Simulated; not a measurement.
# Magnetic state of NaFeO2 from several starts, part 2 of 2

Does NaFeO2 prefer parallel or opposed moments?

Plane-wave spin-polarised DFT; first run at PBEsol with U = 4.5 eV on Fe d; each input names its own settings.

So far, largest site moment (μB): step 2 (start 1: ferro +) 3.88; step 3 (order 2, typed as antiferro q=(0,0,1/2) +−) 3.82; step 4 (run 3 (antiferro q=(1/2,1/2,1/2) +−)) 3.88.

The database entry behind the starting cell differs from later determinations by our own check (an axis about 1.0 % short against later determinations), so it need not match the best structure at ambient conditions.

**5. Start 4: antiferro q=(0,1/2,1/2) +−**

Level of this step: PBEsol with U = 4.5 eV on Fe d; plane-wave spin-polarised DFT, collinear, PAW, self-consistent single point; PAW set soft_1.

A self-consistent run from these starting moments shows which magnetic state they lead to.

The shells start from the occupation matrices of the lowest run so far, in the hope that the orders share one orbital state.

This order needs a doubled cell of 8 atoms.

This run holds the same structure in another cell (a 11.180 → 5.590 Å, b 10.765 → 11.180 Å, α 16.1 → 15.7°, β 15.7 → 27.5°, γ 15.7 → 31.3°).

input.yaml reads:

```yaml
crystal:
  lattice:
    - [1.5093688722, 0.8714345246, 5.311356463]
    - [-3.0187377444, 1.7428690492, 10.622712926]
    - [-1.5093688722, -0.8714345247, 10.622712926]
  atoms:
    - { symbol: Na, position: [0.0, 0.0, 0.0] }
    - { symbol: Na, position: [0.0, 0.5, 0.0] }
    - { symbol: Fe, position: [0.5, 0.0, 0.5], spin: 4.0 }
    - { symbol: Fe, position: [0.5, 0.5, 0.5], spin: -4.0 }
    - { symbol: O, position: [0.778, 0.0, 0.778] }
    - { symbol: O, position: [0.778, 0.5, 0.778] }
    - { symbol: O, position: [0.222, 0.0, 0.222] }
    - { symbol: O, position: [0.222, 0.5, 0.222] }
magnetization:
  spin_polarized: true
kpoints:
  mp_grid: { grid: [10, 5, 10] }
hamiltonian:
  xc: pbesol
  hubbard:
    occupation_matrices:
      a1_more:
        matrix:
          - [0.9954, 0.0, -0.0001, -0.0002, 0.0]
          - [0.0, 0.9909, 0.0, 0.0, 0.0052]
          - [-0.0001, 0.0, 0.9935, 0.0039, 0.0]
          - [-0.0002, 0.0, 0.0039, 0.9942, 0.0]
          - [0.0, 0.0052, 0.0, 0.0, 0.9934]
      a1_less:
        matrix:
          - [0.1072, 0.0, 0.0056, 0.0086, 0.0]
          - [0.0, 0.2214, 0.0, 0.0, -0.0896]
          - [0.0056, 0.0, 0.1969, -0.0969, 0.0]
          - [0.0086, 0.0, -0.0969, 0.1712, 0.0]
          - [0.0, -0.0896, 0.0, 0.0, 0.1844]
    sites:
      - { site: 2, l: d, u_eff: 4.5, starting_ns: [{ spin: up, occupation_matrix: a1_more }, { spin: down, occupation_matrix: a1_less }] }
      - { site: 3, l: d, u_eff: 4.5, starting_ns: [{ spin: up, occupation_matrix: a1_less }, { spin: down, occupation_matrix: a1_more }] }
  pseudopotentials: { kind: paw, paw: { folder: soft_1 }, xc_functional: pbe }
scf:
  occupations: { method: fermi_dirac, width: 0.05 }
  lower_state_search: "off"
checkpoint:
  write: ground.run
  compress: false
  write_wavefunctions: false
  write_every: 100000
```

Command:

```bash
> dft run input.yaml --threads 4 --pin off --max-ram 8192MiB --backend cpu --events-out ev --progress --plain --runs-dir out
```

Numbers of over 12 decimals in the logs are rounded to 6 here.

Output:

```text
[...]
Crystal: 8 atoms, lattice volume = 83.833 Å³
Basis set: ecut = 420 eV, 1631 PW (Γ), FFT grids on a1, a2−a3, −2a1+a3
Bands: 50, of which v1, the nominal top of the filled ones, is band 37 counted from 1 (36 counted from 0)
Symmetry: 2 space group operations
k-points: 252 of 500
[...]
Starting moments: Σ|m| = 8 μB on 2 of 8 sites
[...]
Free energy (F): -14088.987810 eV
[...]
Internal energy: -14088.987810 eV  (E = F + TS)
E sigma→0 (E₀):  -14088.987810 eV
Entropy (-TS):   -0.000000 eV (-0.000 meV/atom)
Fermi energy:    10.564636 eV
[...]
--- Specified on-site occupations, and those of the state reported ---
  electrons in the specified blocks: 11.6970 specified, 11.6970 found
[...]
Occupation matrices written to <dir>
[key lines of the parts left out:]
SCF converged after 16 iterations
Magnetization: 0.0000 μB (37.0000 up, 37.0000 down)
```

The job ended after 22 s (4 threads of Arm Neoverse V2, shared host; peak memory 1.6 GiB).

The run ends antiferromagnetic, with moments up to 3.82 μB, 25.3 meV an atom below the first run in free energy.

**6. Run 5 (ferro +)**

An open shell under U can end in several orbital states, so this order is run again from the occupation matrices of the lowest run so far.

input.yaml reads:

```yaml
crystal:
  lattice:
    - [1.5093688722, 0.8714345246, 5.311356463]
    - [-1.5093688722, 0.8714345246, 5.311356463]
    - [0.0, -1.7428690493, 5.311356463]
  atoms:
    - { symbol: Na, position: [0.0, 0.0, 0.0] }
    - { symbol: Fe, position: [0.5, 0.5, 0.5], spin: 4.0 }
    - { symbol: O, position: [0.778, 0.778, 0.778] }
    - { symbol: O, position: [0.222, 0.222, 0.222] }
magnetization:
  spin_polarized: true
kpoints:
  mp_grid: { grid: [10, 10, 10] }
hamiltonian:
  xc: pbesol
  hubbard:
    occupation_matrices:
      a1_more:
        matrix:
          - [0.9954, 0.0, -0.0001, -0.0002, 0.0]
          - [0.0, 0.9909, 0.0, 0.0, 0.0052]
          - [-0.0001, 0.0, 0.9935, 0.0039, 0.0]
          - [-0.0002, 0.0, 0.0039, 0.9942, 0.0]
          - [0.0, 0.0052, 0.0, 0.0, 0.9934]
      a1_less:
        matrix:
          - [0.1072, 0.0, 0.0056, 0.0086, 0.0]
          - [0.0, 0.2214, 0.0, 0.0, -0.0896]
          - [0.0056, 0.0, 0.1969, -0.0969, 0.0]
          - [0.0086, 0.0, -0.0969, 0.1712, 0.0]
          - [0.0, -0.0896, 0.0, 0.0, 0.1844]
    sites:
      - { site: 1, l: d, u_eff: 4.5, starting_ns: [{ spin: up, occupation_matrix: a1_more }, { spin: down, occupation_matrix: a1_less }] }
  pseudopotentials: { kind: paw, paw: { folder: soft_1 }, xc_functional: pbe }
scf:
  occupations: { method: fermi_dirac, width: 0.05 }
  lower_state_search: "off"
checkpoint:
  write: ground.run
  compress: false
  write_wavefunctions: false
  write_every: 100000
```

Output:

```text
[...]
Crystal: 4 atoms, lattice volume = 41.917 Å³
Basis set: ecut = 420 eV, 803 PW (Γ), FFT grids on a1−a3, a2−a3, a3
Bands: 25, of which v1, the nominal top of the filled ones, is band 19 counted from 1 (18 counted from 0)
Symmetry: 4 space group operations
k-points: 282 of 1000
[...]
Starting moments: Σ|m| = 4 μB on 1 of 4 sites
[...]
Free energy (F): -7044.392653 eV
[...]
Internal energy: -7044.392652 eV  (E = F + TS)
E sigma→0 (E₀):  -7044.392652 eV
Entropy (-TS):   -0.000000 eV (-0.000 meV/atom)
Fermi energy:    10.514113 eV
[...]
--- Specified on-site occupations, and those of the state reported ---
  electrons in the specified blocks: 5.8485 specified, 5.8160 found
[...]
Occupation matrices written to <dir>
[key lines of the parts left out:]
SCF converged after 14 iterations
Magnetization: 5.0000 μB (21.0000 up, 16.0000 down)
```

Run time: 9.4 s. Hardware: 4 threads; peak memory 0.76 GiB; 36 s of CPU time.

The run ends ferromagnetic, with moments up to 3.88 μB.

It ends on the same state as the earlier run of this order.

**7. Energies of the orders**

Lowest of the starts tried; no proof of the ground state. Ranking, by row:

```tsv
typed order	final state	order kept	energy over the lowest (meV an atom)	energy (meV a magnetic atom)	largest moment (μB)	net moment (μB a cell)	atoms
antiferro q=(0,0,1/2) +-	antiferromagnetic	yes	0	0	3.822	0	8
antiferro q=(0,1/2,1/2) +-	antiferromagnetic	yes	0.195	0.781	3.822	0	8
antiferro q=(1/2,1/2,1/2) +-	antiferromagnetic	yes	25.12	100.5	3.882	0	8
ferro +	ferromagnetic	yes	25.51	102	3.883	5	4
```

**8. Check by the couplings**

Couplings from a run on the lowest state (constrained moments), the nearest shells, then any above a tenth of the largest J:

```tsv
pair	distance (Å)	mean J (meV)	range within the shell (meV)
Fe–Fe	3.02	-11.4	0.19
Fe–Fe	5.23	-0.610	0.23
Fe–Fe	5.59	0.00427	0
Fe–Fe	6.04	-0.799	0.026
Fe–Fe	6.35	-0.0718	0
Fe–Fe	7.03	-0.0194	0
Fe–Fe	7.99	3.5e-4	0.040
Fe–Fe	8.23	-0.00604	0
```

With E = −Σ J e·e over ordered pairs, summed pair by pair out to 11.58 Å, the orders cost (meV a magnetic atom):

```tsv
typed order	self-consistent	from the couplings
antiferro q=(0,0,1/2) +-	0.0	0.0
antiferro q=(0,1/2,1/2) +-	0.8	0.7
antiferro q=(1/2,1/2,1/2) +-	100.5	96.0
ferro +	102.0	97.5
```

**9. Summary of results**

- lowest state found: antiferromagnetic (typed antiferro q=(0,0,1/2) +−)
- largest site moment in that state: 3.82 μB
- net moment a cell in that state: 0 μB
- next state: antiferromagnetic, 0.781 meV a magnetic atom higher

In words: Of the runs that finished, the antiferromagnetic state from the start «antiferro q=(0,0,1/2) +−» lies lowest, with moments up to 3.82 μB, 0.78 meV a magnetic atom below the next, another antiferromagnetic state. The two lowest states lie so close that the mesh, the functional or spin–orbit coupling could swap them. The moments on Fe change by no more than 2 % between the orders, so they keep their size. A coupling run on the lowest state with moments reads a negative rotation (-24 meV a cell at q = (0.30, -0.30, 0.00) of its cell, a point of a coarse mesh), so another order, collinear or not, may lie lower; for orders in the ranking the self-consistent energies outweigh this reading. The couplings rank the orders as the self-consistent runs do; the largest miss is 4.54 meV, on an order at 102 meV.

What this leaves open: Only 4 distinct collinear end states were compared; further patterns, canted and longer-period orders are not in the ranking. The cell is a database entry; whether it is the phase that this substance takes at low temperature was not checked, so the results belong to this structure alone. The program's own search for lower states was off in the run that this rests on.

[Logs and program files are shortened in this print: banners, set-up blocks, solver, clock and traceback lines can be left out without a mark of their own.]

[Logs are printed without paths, hosts, clocks, repeated set-up lines and the standing remarks that a program may print on its own settings, such as how far it seeks lower states.]

[Hosts, paths, dates, database ids (printed as entryN), source tags and the programs' standing remarks are cut or masked in the printed files.]

[Where a cell is said to come from a database of computed structures, the database is the Materials Project.]
